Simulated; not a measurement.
# BP (F-43m): energy less the reference against strain, fitted and tested on a withheld row

System: BP (F-43m), 1 B and 1 P in the cell. From the study “BP (F-43m): modes against biaxial strain in the (001) plane”.

Method: DFT PBE, scalar-relativistic, plane waves, PAW; PAW set soft_1. Settings shared by all rows: cutoff 420 eV. Only the zone centre was solved, so an instability at another wavevector cannot show here.

Stress is positive in compression; energies are extrapolated to zero smearing, and E0 is that at rest; the axis is the normal of the plane; the edges not held and the atoms are relaxed in each cell.

Computed values, one withheld:

| strain (%) | energy less the reference (meV/atom) |
| --- | --- |
| -4 | 48.51 |
| -3 | 26.76 |
| -2 | 11.67 |
| -1 | 2.87 |
| 0 | 0.00 |
| 1 | 2.74 |
| 2 | 10.74 |
| 3 | ? |
| 4 | 41.31 |

Q: What energy less the reference should the row at strain = 3 % hold? Fit a suitable law to the other rows.

**Law.** Counted from rest, the energy starts with the square of the strain, and a cubic term holds the first anharmonic part. In symbols, E = c2 x² + c3 x³, x in %, with energy less the reference in meV/atom.

**Fit.** Least squares on 7 rows gives c2 = 2.8063 and c3 = -0.056233.

| strain (%) | computed | fit | computed − fit |
| --- | --- | --- | --- |
| -4 | 48.51 | 48.500 | 0.010 |
| -3 | 26.76 | 26.775 | -0.015 |
| -2 | 11.67 | 11.675 | -0.005 |
| -1 | 2.87 | 2.863 | 0.007 |
| 1 | 2.74 | 2.750 | -0.010 |
| 2 | 10.74 | 10.775 | -0.035 |
| 4 | 41.31 | 41.302 | 0.008 |

The cubic term is negative, so stretching costs less than compression of the same size.

**Prediction.** At strain = 3 % the law predicts 23.738 meV/atom. The computed value is 23.70 meV/atom, 0.038 below the prediction. The row lies between fitted rows, so this is an interpolation. The miss is 2.4 times the rms residual of the fit, 0.016.

Measured cost of this study's runs, whether or not they are used above (PBE, BP, 2 atoms, cutoff 420 eV), all on 4 threads of Arm Neoverse V2, shared host:

| run | k-mesh | runs | wall time |
| --- | --- | --- | --- |
| cell relaxation | 10×10×10 | 1 | 1.5 s |
| cell relaxation | 12×12×12 | 9 | 1.2 to 5.4 s each |
| DFPT phonons | 12×12×12 | 9 | 9.9 to 32 s each |

[Hosts, paths, dates, database ids (printed as entryN), source tags and the programs' standing remarks are cut or masked in the printed files.]
